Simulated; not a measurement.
## GeS: convergence and level of theory in optics

Aim: to see which settings the spectrum of GeS depends on, and what each costs.

Program: an electronic-structure code. Level of theory: DFT, PBE, plane-wave PAW, default files, scalar-relativistic, independent-particle optical response without local fields. Results are calculated unless marked as measured.

### Step 1. Starting point

It takes space group Pnma (No. 62, orthorhombic). Conventional cell: a = 10.481 Å, b = 3.646 Å, c = 4.299 Å, α = 90.00°, β = 90.00°, γ = 90.00°. Nearest to Ge lie 3 S at 2.44 to 2.45 Å. S has 3 Ge at 2.44 to 2.45 Å nearest. Farther neighbours and most contacts between anions are not listed.

### Step 2. Spectrum

The spectrum is a sum over vertical transitions between filled and empty bands at the fixed density, so many empty bands are needed.

Contents of input.yaml:

```yaml
crystal:
  lattice:
    - [10.481, 0.0, 0.0]
    - [0.0, 3.646, 0.0]
    - [0.0, 0.0, 4.299]
  atoms:
    - { symbol: Ge, position: [0.8779, 0.75, 0.8723] }
    - { symbol: Ge, position: [0.6221, 0.25, 0.3723] }
    - { symbol: Ge, position: [0.3779, 0.75, 0.6277] }
    - { symbol: Ge, position: [0.1221, 0.25, 0.1277] }
    - { symbol: S, position: [0.1505, 0.75, 0.4977] }
    - { symbol: S, position: [0.3495, 0.25, 0.9977] }
    - { symbol: S, position: [0.6505, 0.75, 0.0023] }
    - { symbol: S, position: [0.8495, 0.25, 0.5023] }
kpoints:
  mp_grid: { grid: [2, 6, 5] }
scf:
  occupations: { method: fixed }
hamiltonian:
  xc: pbe
  pseudopotentials: { kind: paw }
output:
  optics:
    e_range: [0, 14]
    de: 0.05
    sigma: 0.1
    nscf_kmesh: { grid: [2, 6, 6] }
    bands: { spectra_wanted_up_to: 14 }
```

The run is started by

```bash
dft run input.yaml --threads 4 --pin off --max-ram 8192MiB --backend cpu --events-out ev --progress --plain --runs-dir out
```

Numbers of over 12 decimals in the logs are rounded to 6 here.

The log of the run:

```text
[...]
Crystal: 8 atoms, lattice volume = 164.281 Å³
Basis set: ecut = 420 eV, 3225 PW (Γ)
Bands: 48, of which v1, the nominal top of the filled ones, is band 40 counted from 1 (39 counted from 0)
[...]
Space group: Pnma (ITA 62), of the structure as read, at distance tolerance 5.5e-5 Å
k-points: 24 of 60
[...]
preconditioner: auto → Resta (q_TF=auto, 2.420 Å⁻¹)  ε∞=3.0  [insulator: Δε(μ)=1.106 eV  Ē_g=18.230 eV  n_scr=44 (ndim 8)  ℏωp=25.9 eV  f_vac=0.000  ε∞_Penn≈3.0]
[...]
SCF 1 converged in 9 iterations: F = -20790.241726 eV  dr2 = 3.71e-12
[...]
SCF converged after 9 iterations
Free energy (F): -20790.241726 eV
[...]
Fermi energy:    7.568181 eV
[...]
(head of the table of spectra)
# eps_inf(xx yy zz) = 14.499491 14.408422 13.687169
# eps_inf_bands = all
# eps_inf_summed_bands(xx yy zz) = 14.451849 14.361803 13.639834
# eps_inf_completed(xx yy zz) = 14.499491 14.408422 13.687169
# k_sum = mesh_cells
# eps2_relative_error = 0.0008
# eps_inf_relative_error = 0.0037
# f_sum_n_eff(xx yy zz) = 37.787447 37.925149 37.826831 of n_electrons = 80.000000
# f_sum_n_eff_momentum_only(xx yy zz) = 43.680588 43.875600 43.759066
# n_bands = 93
# n_bands_set_by = photon_energy
# valid_up_to_ev = 19.559064
# evaluated_top_ev = 47.150000
# all_electron_strengths = true
# band_completion = completed
# lanczos_steps = 7
# wanted_up_to_ev = 14.000000
# change_inside_cells = 0.0002 (estimated)
```

Run time: 51 s. Hardware: 4 threads of Intel Xeon Platinum 8488C (Sapphire Rapids), shared host; peak memory 2.1 GiB; 3.3 min of CPU time.

This step gave:

| Property | Result |
| --- | --- |
| electronic dielectric constant ε∞, mean over x, y and z (by symmetry where fewer were run) | 14.20 |
| absorption onset, first axis (α over 10⁴ cm⁻¹, or the direct gap if that lies higher) | 1.528 eV |
| main peak of Im epsilon, first axis | 4.044 eV |
| photocurrent from vertical transitions in a film 500 nm thick on a perfect mirror (two passes), AM1.5G, no front reflection, all carriers collected | 27.66 mA/cm² |
| least direct gap on the mesh | 1.126 eV |
| bands summed | 93 |
| spectra valid up to | 19.56 eV |
| program's estimate of the k-sum error in Im epsilon | 0.08 % |
| electrons in the f-sum | 37.79 |

The Im ε has structure finer than the step of the table below, so its rows give means over 0.5 eV, whole bins alone (the curve runs from 0 to 14 eV). Peaks (eV: height): E ∥ x 2.30: 19.0, 4.05: 23.1; E ∥ y 2.70: 21.1, 4.20: 20.7; E ∥ z 3.95: 23.4.

Table of Im ε by photon energy; means over each step:

```csv
photon energy (eV),E ∥ x,E ∥ y,E ∥ z
0.5,0,0,0
1.0,3.3e-4,0,0.0408
1.5,1.64,0.281,1.97
2.0,13.0,5.90,7.27
2.5,16.6,17.0,11.2
3.0,13.5,20.1,14.7
3.5,12.6,17.6,18.1
4.0,20.2,19.3,22.5
4.5,15.3,19.3,18.8
5.0,13.8,13.7,11.9
5.5,12.5,12.3,10.3
6.0,8.78,10.4,7.69
6.5,5.92,6.04,5.77
7.0,4.45,4.57,4.71
7.5,4.15,3.59,3.29
8.0,3.62,3.29,2.93
8.5,3.15,2.70,2.78
9.0,2.85,2.47,3.19
9.5,3.00,2.37,3.22
10.0,3.11,2.00,2.30
10.5,2.25,1.96,2.48
11.0,1.70,1.75,2.41
11.5,1.45,1.41,2.04
12.0,1.24,1.07,1.51
12.5,1.01,0.914,1.13
13.0,0.783,0.737,0.885
13.5,0.658,0.594,0.757
```

### Step 3. Functional LDA

Another local or semilocal functional on the same cell shows how much of the result is the choice of functional.

This step: DFT, LDA, plane-wave PAW, default files, scalar-relativistic, independent-particle optical response without local fields.

Changes to input.yaml since step 2:

```diff
@@ -19,3 +19,3 @@
 hamiltonian:
-  xc: pbe
+  xc: lda
   pseudopotentials: { kind: paw }
```

The log of the run:

```text
[...]
Crystal: 8 atoms, lattice volume = 164.281 Å³
Basis set: ecut = 420 eV, 3225 PW (Γ)
Bands: 48, of which v1, the nominal top of the filled ones, is band 40 counted from 1 (39 counted from 0)
[...]
k-points: 24 of 60
[...]
SCF 1 converged in 9 iterations: F = -20343.286500 eV  dr2 = 5.36e-12
[...]
SCF converged after 9 iterations
Free energy (F): -20343.286500 eV
[...]
Fermi energy:    7.280982 eV
[...]
(head of the table of spectra)
# eps_inf(xx yy zz) = 15.361590 15.208210 14.507917
# eps_inf_bands = all
# eps_inf_summed_bands(xx yy zz) = 15.313716 15.161354 14.460324
# eps_inf_completed(xx yy zz) = 15.361590 15.208210 14.507917
# k_sum = mesh_cells
# eps2_relative_error = 0.0008
# eps_inf_relative_error = 0.0037
# f_sum_n_eff(xx yy zz) = 37.736381 37.871026 37.772527 of n_electrons = 80.000000
# f_sum_n_eff_momentum_only(xx yy zz) = 43.824919 44.015049 43.904935
# n_bands = 93
# n_bands_set_by = photon_energy
# valid_up_to_ev = 19.449453
# evaluated_top_ev = 47.100000
# all_electron_strengths = true
# band_completion = completed
# lanczos_steps = 7
# wanted_up_to_ev = 14.000000
# change_inside_cells = 0.0002 (estimated)
```

It took 51 s on 4 threads; peak memory 2.1 GiB; 3.4 min of CPU time.

This step gave:

| Item | Value |
| --- | --- |
| electronic dielectric constant ε∞, mean over x, y and z (by symmetry where fewer were run) | 15.03 |
| absorption onset, first axis (α over 10⁴ cm⁻¹, or the direct gap if that lies higher) | 1.446 eV |
| main peak of Im epsilon, first axis | 3.943 eV |
| photocurrent from vertical transitions in a film 500 nm thick on a perfect mirror (two passes), AM1.5G, no front reflection, all carriers collected | 30.72 mA/cm² |
| least direct gap on the mesh | 1.039 eV |
| spectra valid up to | 19.45 eV |
| electrons in the f-sum | 37.74 |

The Im ε, E ∥ x has structure finer than the step of the table below, so its rows give means over 0.5 eV, whole bins alone (the curve runs from 0 to 14 eV). Peaks (eV: height): base run 2.30: 19.0, 4.05: 23.1; functional LDA 2.20: 20.1, 3.95: 23.8.

The runs together, line E ∥ x. Table of Im ε, E ∥ x by photon energy; means over each step:

```csv
photon energy (eV),base run,functional LDA
1.0,3.3e-4,0.00153
1.5,1.64,3.35
2.0,13.0,15.5
2.5,16.6,16.6
3.0,13.5,13.5
3.5,12.6,14.2
4.0,20.2,21.3
4.5,15.3,15.1
5.0,13.8,13.9
5.5,12.5,12.3
6.0,8.78,8.22
6.5,5.92,5.54
7.0,4.45,4.30
7.5,4.15,4.07
8.0,3.62,3.52
8.5,3.15,3.05
9.0,2.85,2.80
9.5,3.00,3.07
10.0,3.11,2.99
10.5,2.25,2.14
11.0,1.70,1.62
11.5,1.45,1.40
12.0,1.24,1.19
12.5,1.01,0.967
13.0,0.783,0.745
13.5,0.658,0.645
```

ε∞ goes from 14.2 to 15.0, the least direct gap goes from 1.13 to 1.04 eV, the onset goes from 1.53 to 1.45 eV and the main peak goes from 4.04 to 3.94 eV, at about the same cost.

### Step 4. Spin-orbit coupling

Spin-orbit coupling splits p, d and f bands, most on heavy atoms, and doubles the states to solve for.

This step: DFT, PBE, plane-wave PAW, default files, with spin-orbit coupling, independent-particle optical response without local fields.

Changes to input.yaml since step 3:

```diff
@@ -19,4 +19,7 @@
 hamiltonian:
-  xc: lda
-  pseudopotentials: { kind: paw }
+  xc: pbe
+  pseudopotentials: { kind: paw_fr }
+magnetization:
+  noncollinear: true
+  spin_orbit: true
 output:
```

The log of the run:

```text
[...]
Crystal: 8 atoms, lattice volume = 164.281 Å³
Basis set: ecut = 420 eV, 3225 PW (Γ)
Bands: 96, of which v1, the nominal top of the filled ones, is band 80 counted from 1 (79 counted from 0)
[...]
k-points: 24 of 60
[...]
SCF 1 converged in 11 iterations: F = -20790.654292 eV  dr2 = 8.49e-13
[...]
SCF converged after 11 iterations
Magnetization: |M| = 0.0000 μB,  M = (+0.0000, +0.0000, +0.0000) μB
[...]
Free energy (F): -20790.654292 eV
[...]
Fermi energy:    7.569110 eV
[...]
(head of the table of spectra)
# eps_inf(xx yy zz) = 14.516773 14.431244 13.701565
# eps_inf_bands = all
# eps_inf_summed_bands(xx yy zz) = 14.469104 14.384600 13.654205
# eps_inf_completed(xx yy zz) = 14.516773 14.431244 13.701565
# k_sum = mesh_cells
# eps2_relative_error = 0.0008
# eps_inf_relative_error = 0.0037
# f_sum_n_eff(xx yy zz) = 37.786040 37.923745 37.825408 of n_electrons = 80.000000
# f_sum_n_eff_momentum_only(xx yy zz) = 43.679991 43.874959 43.758516
# n_bands = 186
# n_bands_set_by = photon_energy
# valid_up_to_ev = 19.562248
# evaluated_top_ev = 47.450000
# all_electron_strengths = true
# band_completion = completed
# lanczos_steps = 7
# wanted_up_to_ev = 14.000000
# change_inside_cells = 0.0002 (estimated)
```

Run time: 12 min. Hardware: 4 threads; peak memory 5.4 GiB.

Numbers from this step:

* electronic dielectric constant ε∞, mean over x, y and z (by symmetry where fewer were run): 14.22
* absorption onset, first axis (α over 10⁴ cm⁻¹, or the direct gap if that lies higher): 1.516 eV
* main peak of Im epsilon, first axis: 4.040 eV
* photocurrent from vertical transitions in a film 500 nm thick on a perfect mirror (two passes), AM1.5G, no front reflection, all carriers collected: 28.35 mA/cm²
* least direct gap on the mesh: 1.121 eV
* bands summed: 186
* spectra valid up to: 19.56 eV
* electrons in the f-sum: 37.79

The Im ε, E ∥ x has structure finer than the step of the table below, so its rows give means over 0.5 eV, whole bins alone (the curve runs from 0 to 14 eV). Peaks (eV: height): base run 2.30: 19.0, 4.05: 23.1; spin-orbit coupling 2.30: 18.9, 4.05: 23.0.

The runs together, line E ∥ x. Table of Im ε, E ∥ x by photon energy; means over each step:

```csv
photon energy (eV),base run,spin-orbit coupling
0.5,0,0
1.0,3.3e-4,0.00569
1.5,1.64,1.77
2.0,13.0,13.0
2.5,16.6,16.5
3.0,13.5,13.5
3.5,12.6,12.7
4.0,20.2,20.2
4.5,15.3,15.3
5.0,13.8,13.8
5.5,12.5,12.4
6.0,8.78,8.77
6.5,5.92,5.92
7.0,4.45,4.45
7.5,4.15,4.15
8.0,3.62,3.63
8.5,3.15,3.16
9.0,2.85,2.85
9.5,3.00,3.00
10.0,3.11,3.11
10.5,2.25,2.25
11.0,1.70,1.70
11.5,1.45,1.45
12.0,1.24,1.24
12.5,1.01,1.01
13.0,0.783,0.784
13.5,0.658,0.658
```

ε∞ stays at 14.2, the least direct gap goes from 1.13 to 1.12 eV, the onset goes from 1.53 to 1.52 eV and the main peak stays at 4.04 eV, at 14 times the base run's time.

### Step 5. The ladder

Times are for 4 threads of Intel Xeon Platinum 8488C (Sapphire Rapids), shared host. The runs compared:

```csv
no.,run,"electronic dielectric constant ε∞, mean over x, y and z (by symmetry where fewer were run)",least direct gap on the mesh (eV),"absorption onset, first axis (α over 10⁴ cm⁻¹, or the direct gap if that lies higher) (eV)","main peak of Im epsilon, first axis (eV)",time,memory (GiB)
1,spectrum,14.20,1.126,1.528,4.044,51 s,2.1
2,functional LDA,15.03,1.039,1.446,3.943,51 s,2.1
3,spin-orbit coupling,14.22,1.121,1.516,4.040,12 min,5.4
```

### Step 6. Results

```json
{
  "electronic dielectric constant ε∞, mean over x, y and z (by symmetry where fewer were run) (independent particles)": "14.2",
  "absorption onset, first axis (α over 10⁴ cm⁻¹, or the direct gap if that lies higher)": "1.53 eV",
  "main peak of Im epsilon, first axis": "4.04 eV",
  "photocurrent from vertical transitions in a film 500 nm thick on a perfect mirror (two passes), AM1.5G, no front reflection, all carriers collected": "27.7 mA/cm²"
}
```

What this shows: ε∞ moves most in “functional LDA” (+6 %). It changes by under 1 % in “spin-orbit coupling”. The absorption coefficient passes 10⁴ cm⁻¹ only at 1.53 eV, 0.40 eV above the least direct gap: the lowest transitions are weak or forbidden for this polarisation, or few states take part. Across the runs of step 5 the electronic dielectric constant ε∞, mean over x, y and z (by symmetry where fewer were run) runs from 14.2 (spectrum) to 15.0 (functional LDA), while the wall time spans a factor of 14. Excitons and phonon-assisted transitions are missing, and so are local fields; PBE gaps are as a rule too small, which pulls the onset down and ε∞ up. In the base run ε includes the program's bounded estimate of what the bands above those summed add.

[Logs are printed without paths, hosts, clocks, repeated set-up lines and the standing remarks that a program may print on its own settings, such as how far it seeks lower states.]

[Hosts, paths, dates, database ids (printed as entryN), source tags and the programs' standing remarks are cut or masked in the printed files.]
